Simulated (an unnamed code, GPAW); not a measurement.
# Optical response of a layer of VSe2 (model structure), part 2 of 2

Aim: how much light one layer of VSe2 (model structure) absorbs, and at which energies. The cell was made here by substitution or stacking, whether or not such a phase is known. The cell is first relaxed with the unnamed code.

GPAW 26.7.0; DFT, RPBE, plane-wave PAW (GPAW data sets), scalar-relativistic, RPA, optical limit.

So far: The structure; Relaxation.

## 3. Ground state

The self-consistent density comes first; it also tells whether there is a gap, which decides the occupations and the need for a Drude term.

This step: DFT, RPBE, plane-wave PAW (GPAW data sets), scalar-relativistic, ground state (GPAW 26.7.0).

The cell differs from the one that the last finished run ended in (c 30.067 → 19.255 Å).

gs.py reads:

```python
from ase import Atoms
from ase.dft.bandgap import bandgap
from gpaw import GPAW, PW, FermiDirac

atoms = Atoms(['Se', 'Se', 'V'],
              cell=[[3.393418192891, -0.000000000029, 0.000000000000],
                    [-1.696709096420, 2.938786360722, 0.000000000000],
                    [0.000000000000, 0.000000000000, 19.255018110000]],
              scaled_positions=[[0.000000000000, 0.000000000000, 0.581796731400],
                                [0.666666666667, 0.333333333333, 0.418203268600],
                                [0.333333333333, 0.666666666667, 0.500000000000]],
              pbc=[True, True, False])
atoms.set_initial_magnetic_moments([0.0, 0.0, 2.0])
atoms.calc = GPAW(mode=PW(400), xc='RPBE', kpts={'size': (8, 8, 1), 'gamma': True},
                  occupations=FermiDirac(0.05), maxiter=150, txt='gs.txt')
print('energy (eV)', atoms.get_potential_energy())
print('Fermi level (eV)', atoms.calc.get_fermi_level())
print('valence electrons', atoms.calc.get_number_of_electrons())
print('gap (eV)', bandgap(atoms.calc, output=None)[0])
print('direct gap (eV)', bandgap(atoms.calc, direct=True, output=None)[0])
print('moments', atoms.get_magnetic_moments().round(3).tolist())
atoms.calc.write('gs.gpw')
```

Run with:

```bash
OMP_NUM_THREADS=1 python gs.py
```

Numbers of over 12 decimals in the logs are rounded to 6 here.

The program printed:

```text
__  _  _
 | _ |_)|_||  |
 |__||  | ||/\| - 26.7.0

Versions:
  Python: 3.12.14
  ASE:    3.29.0
  Numpy:  2.5.5
  Scipy:  1.18.1
  Libxc:  7.0.0

Input parameters:
  mode=PW(ecut=400.0),
  kpts=MonkhorstPack(size=(8, 8, 1), gamma=True),
  maxiter=150,
  occupations=Occupations(name='fermi-dirac', width=0.05, fixmagmom=False),
  xc=XC(name='RPBE')

Diagonalizing LCAO Hamiltonian
Converting LCAO to pw mode

       Se
         V

            Se

Atoms  # Å, Bohr magnetons
|   | symbol |        x |        y |         z |    initial magnetic moments |
| 0 |     Se | 0.000000 | 0.000000 | 11.202507 | ( 0.0000,  0.0000,  0.0000) |
| 1 |     Se | 1.696709 | 0.979595 |  8.052512 | ( 0.0000,  0.0000,  0.0000) |
| 2 |      V | 0.000000 | 1.959191 |  9.627509 | ( 0.0000,  0.0000,  2.0000) |

Unit cell  # Å
| periodic |         x |         y |         z |   lengths |     angles |
|      yes |  3.393418 | -0.000000 |  0.000000 |  3.393418 |  90.000000 |
|      yes | -1.696709 |  2.938786 |  0.000000 |  3.393418 |  90.000000 |
|       no |  0.000000 |  0.000000 | 19.255018 | 19.255018 | 120.000000 |

Number of symmetries: 6
Symmetry operations  # r_c * U_cc + t_c -> r_c
|   | kind |            matrix            |
| 0 |  σ   |  1, 1, 0,  0,-1, 0,  0, 0, 1 |
| 1 |  E   |  1, 0, 0,  0, 1, 0,  0, 0, 1 |
| 2 |  C3  |  0, 1, 0, -1,-1, 0,  0, 0, 1 |
| 3 |  σ   |  0,-1, 0, -1, 0, 0,  0, 0, 1 |
| 4 |  σ   | -1, 0, 0,  1, 1, 0,  0, 0, 1 |
| 5 |  C3  | -1,-1, 0,  1, 0, 0,  0, 0, 1 |

BZ-sampling:
  Number of BZ points: 64
  Number of IBZ points: 10

  Monkhorst-Pack size: [8, 8, 1]
  Monkhorst-Pack shift: [0.0625, 0.0625, 0.0]

K-points  # in reciprocal-cell coordinates
|   |                                coordinates |     weight |
| 0 | (  0.00000000,   0.00000000,   0.00000000) | 0.01562500 |
| 1 | (  0.12500000,   0.00000000,   0.00000000) | 0.09375000 |
| 2 | (  0.25000000,  -0.12500000,   0.00000000) | 0.09375000 |
| 3 | (  0.25000000,   0.00000000,   0.00000000) | 0.09375000 |
| 4 | (  0.37500000,  -0.12500000,   0.00000000) | 0.18750000 |
| 5 | (  0.37500000,   0.00000000,   0.00000000) | 0.09375000 |
| 6 | (  0.37500000,   0.37500000,   0.00000000) | 0.09375000 |
| 7 | (  0.50000000,   0.25000000,   0.00000000) | 0.09375000 |
| 8 | (  0.50000000,   0.37500000,   0.00000000) | 0.18750000 |
| 9 | (  0.50000000,   0.50000000,   0.00000000) | 0.04687500 |

Plane wave coefficients: 3567
Cutoff: 400.0 eV

Spin-components: 2 (collinear spins)
Bands:           21
Projectors:      16
Spin-degeneracy: 1
Datatype:        complex128

Parallelization:
  kpt:    1
  domain: 1
  band:   1

Density:
  Valence electrons: 25.0
  Components: 2
  Grid points: [16 16 90]
  Charge: 0.0  # |e|

Potential:
  Grid points: [16 16 90]

species:
  Se:
    name:    Selenium
    id:
    Z:       34.0
    valence: 6
    core:    28
    charge:  0.0  # [|e|]
    compensation charges:
      type: gauss
      rc: 0.27  # [Å]
      lmax: 2
    cutoffs:
      filter: 1.77  # [Å]
      core: 2.67  # [Å]
    projectors
    | kind |    occ | energy [eV] | rcut [Å] |
    |   4s |  2.000 |     -17.221 |    0.847 |
    |   4p |  4.000 |      -6.481 |    1.005 |
    |    s |        |       9.991 |    0.847 |
    |    p |        |      20.730 |    1.005 |
    |    d |        |       0.000 |    0.847 |

    Using partial waves for Se as LCAO basis

  V:
    name:    Vanadium
    id:
    Z:       23.0
    valence: 13
    core:    10
    charge:  0.0  # [|e|]
    compensation charges:
      type: gauss
      rc: 0.37  # [Å]
      lmax: 2
    cutoffs:
      filter: 2.14  # [Å]
      core: 0.96  # [Å]
    projectors
    | kind |    occ | energy [eV] | rcut [Å] |
    |   3s |  2.000 |     -70.322 |    1.254 |
    |   4s |  2.000 |      -4.648 |    1.254 |
    |   3p |  6.000 |     -44.073 |    1.281 |
    |   4p |  0.000 |      -1.446 |    1.281 |
    |   3d |  3.000 |      -5.111 |    1.169 |
    |    d |        |      22.100 |    1.169 |

    Using partial waves for V as LCAO basis

Reference energy: -158045.173256  # eV

eigensolver:
  PPCG
  Converge bands: occupied
  niter=2

density mixing:
  MSR1-Mixer
  Pratt-step length: 0.05
  Maximum mixing coefficient: 0.75
  Old densities: 10
  SVD Regularization: 0.005
  Good broyden scale: 1.0
  Trust region scale: 1.0
  Backstep threshold: 4.0
  History deletion threshold: 6.0
  Fourier metric: weight=20.0, sigma=0.015

occupation numbers:
  Fermi-Dirac:
    width: 0.0500  # eV

poisson solver:
  ecut: 3200.0  # eV

xc functional:
  name: RPBE with 2 nearest neighbor stencil

convergence criteria:
- Maximum [total energy] change in last 3 cyles: 0.0005 eV / valence electron
- Maximum integral of absolute [dens]ity change: 0.0001 electrons / valence electron
- Maximum integral of absolute [eigenst]ate change: 4e-08 eV^2 / valence electron
maximum number of iterations: 150

SCF iterations
|iter     |      energy | eigst |  dens |  magmom |
|iter:   1||  -16.539043 | +0.24 |       |  +2.0021|
|iter:   2||  -16.504897 | -1.39 | -1.02 |  +1.9527|
|iter:   3||  -17.298283 | -1.07 | -1.04 |  +1.1763|
|iter:   4||  -17.178839 | -1.02 | -0.96 |  +1.4332|
|iter:   5||  -16.463329 | -1.41 | -0.97 |  +1.1340|
|iter:   6||  -16.462445 | -2.25 | -1.60 |  +0.8628|
|iter:   7||  -16.471621c| -2.93 | -2.15 |  +0.7717|
|iter:   8||  -16.470371c| -2.80 | -2.16 |  +0.7754|
|iter:   9||  -16.467743c| -3.38 | -2.22 |  +0.7632|
|iter:  10||  -16.467999c| -4.17 | -2.71 |  +0.7607|
|iter:  11||  -16.468036c| -4.77 | -3.19 |  +0.7542|
|iter:  12||  -16.468035c| -5.60 | -3.75 |  +0.7522|
|iter:  13||  -16.468035c| -6.30 | -4.21c|  +0.7513|
|iter:  14||  -16.468035c| -7.09 | -4.77c|  +0.7512|
|iter:  15||  -16.468035c| -7.50c| -5.11c|  +0.7511|

Converged in 15 steps
Energy contributions relative to reference atoms: (reference = -158045.173256)

Energy contributions:
  Kinetic:          12.681475
  Coulomb:         -14.331208
  Zero:             -0.016564
  External:          0.000000
  Xc:              -14.797312
  Entropy:          -0.008852
  Spinorbit:         0.000000
  ----------------------------
  Free energy:     -16.472460
  Extrapolated:    -16.468035

dipole moment: (-6.118506, -10.870345, 0.000138)  # |e|*Ang

Total magnetic moment: (0.000000, 0.000000, 0.751142)

Local magnetic moments
|        x |        y |         z |
| 0.000000 | 0.000000 | -0.054057 |  # Se   0
| 0.000000 | 0.000000 | -0.054058 |  # Se   1
| 0.000000 | 0.000000 |  0.813230 |  # V    2

Fermi level: -1.160
Eigenvalues  # (at kpt = [0.000, 0.000, 0.000])
| band index |      eig [eV] | occ [0-1] |      eig [eV] | occ [0-1] |
|          0 |       -66.556 |     1.000 |       -65.702 |     1.000 |
|        ... |               |           |               |           |
|          4 |       -15.343 |     1.000 |       -15.388 |     1.000 |
|          5 |       -14.427 |     1.000 |       -14.507 |     1.000 |
|          6 |        -6.288 |     1.000 |        -6.156 |     1.000 |
|          7 |        -3.579 |     1.000 |        -3.327 |     1.000 |
|          8 |        -3.579 |     1.000 |        -3.327 |     1.000 |
|          9 |        -3.090 |     1.000 |        -3.123 |     1.000 |
|         10 |        -1.738 |     1.000 |        -0.829 |     0.001 |
|         11 |        -1.737 |     1.000 |        -0.828 |     0.001 |
|         12 |        -1.498 |     0.999 |        -0.648 |     0.000 |
|         13 |        -0.446 |     0.000 |        -0.559 |     0.000 |
|         14 |        -0.446 |     0.000 |        -0.559 |     0.000 |
|         15 |         1.877 |     0.000 |         2.037 |     0.000 |
|         16 |         1.877 |     0.000 |         2.037 |     0.000 |
|         17 |         2.986 |     0.000 |         3.044 |     0.000 |
|         18 |         3.395 |     0.000 |         3.409 |     0.000 |
|        ... |               |           |               |           |
|         20 |         5.220 |     0.000 |         5.309 |     0.000 |

No gap
No difference between direct/indirect transitions
vacuum-level: 3.772  # V

--- standard output ---
energy (eV) -16.468035
Fermi level (eV) -1.159611
valence electrons 25.0
gap (eV) 0.0
direct gap (eV) 0.0
moments [-0.054, -0.054, 0.813]
```

This step gave:

* energy: -16.47 eV
* Fermi energy: -1.160 eV
* electrons: 25
* site moments: -0.054, -0.054, 0.813 μB

There are states at the Fermi level within the smearing, so the occupations stay smeared and the carriers get a Drude term.

## 4. Bands for the response

The response needs many more empty bands than the density does.

This step: DFT, RPBE, plane-wave PAW (GPAW data sets), scalar-relativistic, bands at fixed density (GPAW 26.7.0).

nscf.py reads:

```python
from ase.dft.bandgap import bandgap
from gpaw import GPAW, FermiDirac

calc = GPAW('gs.gpw').fixed_density(kpts={'size': (30, 30, 1), 'gamma': True}, nbands=54, convergence={'bands': 48},
                                    occupations=FermiDirac(0.05), txt='nscf.txt')
print('gap (eV)', bandgap(calc, output=None)[0])
print('direct gap (eV)', bandgap(calc, direct=True, output=None)[0])
print('top band over the Fermi level (eV)', min(calc.get_eigenvalues(kpt=k)[47] for k in range(len(calc.get_ibz_k_points()))) - calc.get_fermi_level())
calc.write('full.gpw', mode='all')
```

Run with:

```bash
OMP_NUM_THREADS=1 python nscf.py
```

The program printed:

```text
Diagonalizing LCAO Hamiltonian
Converting LCAO to pw mode
convergence criteria:
- Maximum integral of absolute [eigenst]ate change: 4e-08 eV^2 / valence electron
maximum number of iterations: 150

SCF iterations
|iter     |      energy | eigst |  dens |  magmom |
|iter:   1||             | +3.41 |       |  +0.7511|
|iter:   2||             | +2.20 |       |  +0.7511|
|iter:   3||             | +1.44 |       |  +0.7511|
|iter:   4||             | +0.46 |       |  +0.7511|
|iter:   5||             | -0.38 |       |  +0.7511|
|iter:   6||             | -1.29 |       |  +0.7511|
|iter:   7||             | -2.04 |       |  +0.7511|
|iter:   8||             | -2.86 |       |  +0.7511|
|iter:   9||             | -3.57 |       |  +0.7511|
|iter:  10||             | -4.33 |       |  +0.7511|
|iter:  11||             | -4.97 |       |  +0.7511|
|iter:  12||             | -5.63 |       |  +0.7511|
|iter:  13||             | -6.15 |       |  +0.7511|
|iter:  14||             | -6.61 |       |  +0.7511|
|iter:  15||             | -6.99 |       |  +0.7511|
|iter:  16||             | -7.36 |       |  +0.7511|
|iter:  17||             | -7.67c|       |  +0.7511|
SCF steps: 17
  __  _  _
 | _ |_)|_||  |
 |__||  | ||/\| - 26.7.0

Versions:
  Python: 3.12.14
  ASE:    3.29.0
  Numpy:  2.5.5
  Scipy:  1.18.1
  Libxc:  7.0.0

Input parameters:
  mode=PW(ecut=400.0),
  convergence={'bands': 48},
  gpts=array([16, 16, 90]),
  kpts=MonkhorstPack(size=(30, 30, 1), gamma=True),
  maxiter=150,
  nbands=54,
  occupations=Occupations(name='fermi-dirac', width=0.05, fixmagmom=False),
  parallel={},
  xc=XC(name='RPBE')

--- standard output ---
gap (eV) 0.0
direct gap (eV) 0.0
top band over the Fermi level (eV) 17.18559987169
```

## 5. Dielectric function, RPA

Local fields let the induced charge screen the field inside the cell, which as a rule lowers ε, most along directions where the density is uneven.

This step: DFT, RPBE, plane-wave PAW (GPAW data sets), scalar-relativistic, RPA, optical limit (GPAW 26.7.0).

df.py reads:

```python
from gpaw.response.df import DielectricFunction

df = DielectricFunction('full.gpw', frequencies={'type': 'nonlinear', 'domega0': 0.03, 'omega2': 8},
                        ecut=30,
                        eta=0.05,
                        nbands=48,
                        truncation='2D',
                        rate=0.05,
                        txt='df.txt')
for direction in ['x', 'z']:
    df.get_polarizability(xc='RPA', direction=direction, filename=f'df_{direction}.csv')
```

Run with:

```bash
OMP_NUM_THREADS=1 python df.py
```

The program printed:

```text
Using integrator: PointIntegrator
NonLinearFrequencyDescriptor(from 0.000 to 87.150 eV, 528 points)
Nonperiodic BCs:  [False False  True]
Using integrator: PointIntegrator
NonLinearFrequencyDescriptor(from 0.000 to 87.150 eV, 528 points)
Nonperiodic BCs:  [False False  True]
Using integrator: PointIntegrator

Calculating chi0 body with:
    Ground state adapter containing:
    Number of spins: 2
    Number of kpoints: 900
    Number of irreducible kpoints: 91
    Number of completely occupied states: 10
    Number of partially occupied states: 15

    Linear response parametrization:
    q_c: [0.0, 0.0, 0.0]
    Number of frequency points: 528
    Planewave cutoff: 30.0
    Number of bands: 48
    Number of planewaves: 83
    Broadening (eta): 0.05

Integrating chi0 body.

Symmetries of q_c:
    Direct symmetries (Uq -> q): 6
    Indirect symmetries (TUq -> q): 6
In total 12 allowed symmetries.

91 groups of equivalent kpoints. 89.888889% reduction.

Integral kind: spectral function

Calculating chi0 optical extensions with:
    Ground state adapter containing:
    Number of spins: 2
    Number of kpoints: 900
    Number of irreducible kpoints: 91
    Number of completely occupied states: 10
    Number of partially occupied states: 15

    Linear response parametrization:
    Number of frequency points: 528
    Planewave cutoff: 30.0
    Number of bands: 48
    Number of planewaves: 83
    Broadening (eta): 0.05
Integrating chi0 head and wings.

Symmetries of q_c:
    Direct symmetries (Uq -> q): 6
    Indirect symmetries (TUq -> q): 6
In total 12 allowed symmetries.

91 groups of equivalent kpoints. 89.888889% reduction.

Integral kind: spectral function wings

Calculating drude chi0 with:
    Number of frequency points:528
    Plasma frequency decay rate: 0.05 eV

    Ground state adapter containing:
    Number of spins: 2
    Number of kpoints: 900
    Number of irreducible kpoints: 91
    Number of completely occupied states: 10
    Number of partially occupied states: 15

Symmetries of q_c:
    Direct symmetries (Uq -> q): 6
    Indirect symmetries (TUq -> q): 6
In total 12 allowed symmetries.

91 groups of equivalent kpoints. 89.888889% reduction.

Integral kind: intraband
Plasma frequency:
[[1.66-0.j 0.  +0.j 0.  -0.j]
 [0.  +0.j 1.66-0.j 0.  +0.j]
 [0.  +0.j 0.  +0.j 0.01-0.j]]
```

Some rows of df_x.csv (energy; Re and Im without local fields; Re and Im with them):

```text
0.000000, 1722.450127, -0.000000, 1722.146427, -0.000000
0.460735, -4.142816, 13.047285, -4.347501, 13.003683
0.943989, 5.551682, 13.094016, 5.294660, 13.102137
1.451455, -4.000479, 10.227497, -4.200496, 10.458940
1.984998, 0.561097, 3.941396, 0.221543, 3.952155
2.546682, 1.743638, 5.044792, 1.453900, 4.900567
3.138794, 2.636696, 5.321009, 2.249185, 5.091411
3.763875, -0.928515, 6.160779, -0.922302, 5.880862
4.424758, -1.550289, 4.682687, -1.392066, 4.528233
5.124608, -2.409795, 2.536970, -2.483951, 2.561934
5.866977, -0.815321, 1.286129, -0.990931, 1.239153
6.655862, -0.081694, 0.923787, -0.288746, 0.872204
7.495775, 0.541164, 1.321319, 0.195462, 1.249692
8.391833, 0.521020, 2.033596, 0.200875, 1.751039
9.349861, 0.157709, 2.668581, -0.055805, 2.147112
10.376517, -1.217822, 2.268404, -1.021202, 1.760065
11.479449, -1.102321, 1.346091, -0.910818, 0.964577
12.667487, -1.187427, 1.276880, -0.773133, 1.025163
13.950874, -1.047091, 0.808905, -0.706232, 0.680543
15.341572, -0.971278, 0.450805, -0.655245, 0.552539
16.853625, -0.812248, 0.281318, -0.574351, 0.524129
```

The absorbance of the free sheet, E ∥ x has structure finer than the step of the table below, so its rows give means over 0.5 eV, whole bins alone (the curve runs from 0.305 to 17.2 eV). Peaks (eV: height): 1.31: 10.5, 3.55: 13.6, 4.29: 11.7, 9.96: 13.3, 12.67: 7.62.

Sum at mesh points, not converged in k. Absorbance of the free sheet, E ∥ x against photon energy; means over each step:

| photon energy (eV) | absorbance of the free sheet, E ∥ x (%) |
| --- | --- |
| 1.0 | 7.63 |
| 1.5 | 7.73 |
| 2.0 | 4.55 |
| 2.5 | 6.97 |
| 3.0 | 8.79 |
| 3.5 | 12.4 |
| 4.0 | 11.0 |
| 4.5 | 11.1 |
| 5.0 | 9.07 |
| 5.5 | 5.27 |
| 6.0 | 4.53 |
| 6.5 | 3.71 |
| 7.0 | 4.52 |
| 7.5 | 5.94 |
| 8.0 | 7.55 |
| 8.5 | 8.82 |
| 9.0 | 10.5 |
| 9.5 | 11.4 |
| 10.0 | 12.3 |
| 10.5 | 9.87 |
| 11.0 | 8.04 |
| 11.5 | 6.91 |
| 12.0 | 6.51 |
| 12.5 | 7.30 |
| 13.0 | 6.71 |
| 13.5 | 6.21 |
| 14.0 | 5.82 |
| 14.5 | 5.17 |
| 15.0 | 5.21 |
| 15.5 | 4.98 |
| 16.0 | 4.92 |
| 16.5 | 5.24 |

The Im polarisability per area has structure finer than the step of the table below, so its rows give means over 0.5 eV, whole bins alone (the curve runs from 0.305 to 17.2 eV). Peaks (eV: height): E ∥ x 1.11: 14.6, 1.28: 14.3, 3.55: 7.00; E ∥ z 7.91: 0.115, 12.67: 0.222.

Sum at mesh points, not converged in k. Table of Im polarisability per area by photon energy; means over each step:

| photon energy (eV) | E ∥ x (Å) | E ∥ z (Å) |
| --- | --- | --- |
| 1.0 | 12.9 | 0.00325 |
| 1.5 | 9.17 | 0.00234 |
| 2.0 | 3.77 | 0.00339 |
| 2.5 | 4.73 | 0.00749 |
| 3.0 | 5.05 | 0.00839 |
| 3.5 | 6.41 | 0.00622 |
| 4.0 | 4.89 | 0.00768 |
| 4.5 | 4.38 | 0.00799 |
| 5.0 | 3.16 | 0.0141 |
| 5.5 | 1.60 | 0.0192 |
| 6.0 | 1.24 | 0.0710 |
| 6.5 | 0.934 | 0.0740 |
| 7.0 | 1.06 | 0.0883 |
| 7.5 | 1.32 | 0.102 |
| 8.0 | 1.60 | 0.105 |
| 8.5 | 1.79 | 0.0798 |
| 9.0 | 2.06 | 0.0639 |
| 9.5 | 2.14 | 0.0824 |
| 10.0 | 2.22 | 0.135 |
| 10.5 | 1.65 | 0.128 |
| 11.0 | 1.25 | 0.140 |
| 11.5 | 1.02 | 0.161 |
| 12.0 | 0.913 | 0.189 |
| 12.5 | 0.992 | 0.203 |
| 13.0 | 0.872 | 0.188 |
| 13.5 | 0.773 | 0.173 |
| 14.0 | 0.694 | 0.155 |
| 14.5 | 0.592 | 0.175 |
| 15.0 | 0.576 | 0.222 |
| 15.5 | 0.532 | 0.254 |
| 16.0 | 0.509 | 0.271 |
| 16.5 | 0.527 | 0.367 |

## 6. Outcome

In words: At this level (RPBE, RPA) the VSe2 sheet is metallic or nearly so and absorbs 6.5 % of green light at normal incidence. The carriers' damping of 0.05 eV is typed, not computed; it shapes the response at the lowest energies. The magnetic state comes from one start and need not be the lowest. The curves end at 17 eV, about where the summed bands run out. GPAW gives the polarisability directly, with the Coulomb interaction cut off across the sheet. In this version of GPAW the matrix elements of the optical limit are incomplete, which can lower ε − 1 by up to a tenth where first-row anions or d states rule, and shift it by more in d metals. GPAW's carrier term has the form −ωp²/(ω + i·rate)², which damps like twice the rate and fails at low energy, so the curves leave the lowest energies out. The sum runs over mesh points 0.07 Å⁻¹ apart with no interpolation, so peaks are partly noise of the mesh, and the Drude plasma energy, a sum over the Fermi surface, isn't converged.

[Machine, clock and banner lines and Python warnings are left out of the logs.]

[Logs are printed without paths, hosts, clocks, repeated set-up lines and the standing remarks that a program may print on its own settings, such as how far it seeks lower states.]

[Hosts, paths, dates, database ids (printed as entryN), source tags and the programs' standing remarks are cut or masked in the printed files.]
